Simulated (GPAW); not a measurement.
An input for GPAW 26.7.0 (NbInO4 (P2/c)):

```python
import json
import numpy as np
from gpaw.mpi import world
from gpaw.response.g0w0 import G0W0

gw = G0W0('full.gpw',
    filename='gw',
    kpts=[0, 3, 6, 9],
    bands=(48, 52),
    ecut=50,
    nbands=115,
    integrate_gamma='WS',
    frequencies={'type': 'nonlinear', 'domega0': 0.1, 'omega2': 15.0},
    eta=0.1,
    nblocksmax=True)
gw.calculate()
res = {mode: {k: v for k, v in r.items() if k != 'sigma_eskwn'}
       for mode, r in gw.all_results.items()}

if world.rank == 0:
    with open('result.json', 'w') as f:
        json.dump(res, f, default=lambda x: x.tolist())
```

```sh
mpirun -n 4 gpaw python run.py
```

The stored states that it reads are on a 4×2×4 mesh. The structure is monoclinic, space group P2/c (No. 13). Conventional cell: a = 4.835 Å, b = 5.771 Å, c = 5.144 Å, α = 90.00°, β = 91.13°, γ = 90.00°. Nb has 6 O at 1.88 to 2.15 Å nearest. In has 6 O at 2.10 to 2.23 Å nearest. O has 1 Nb at 1.88 Å and 2 In at 2.15 to 2.23 Å nearest. Nearest to O lie 2 Nb at 1.98 to 2.15 Å and 1 In at 2.10 Å. Farther neighbours and most contacts between anions are not listed.

Q: Estimate wall time and host memory on 4 MPI ranks of Arm Neoverse V1, shared host.

It took 6 min; on shared hardware allow 3 min to 12 min. Peak host memory was 2.7 GiB.

The screening grows as filled bands × empty bands × pairs of k points, times the square of the screening basis for the matrix.

[Paths, hosts, dates, memory and timing lines, banners, echoed tables and standing remarks are left out of the program output.]

[Logs are printed without paths, hosts, clocks, repeated set-up lines and the standing remarks that a program may print on its own settings, such as how far it seeks lower states.]

[Runs of the session that timed out or met a known fault of the program may be left out.]

[Hosts, paths, dates, database ids (printed as entryN), source tags and the programs' standing remarks are cut or masked in the printed files.]
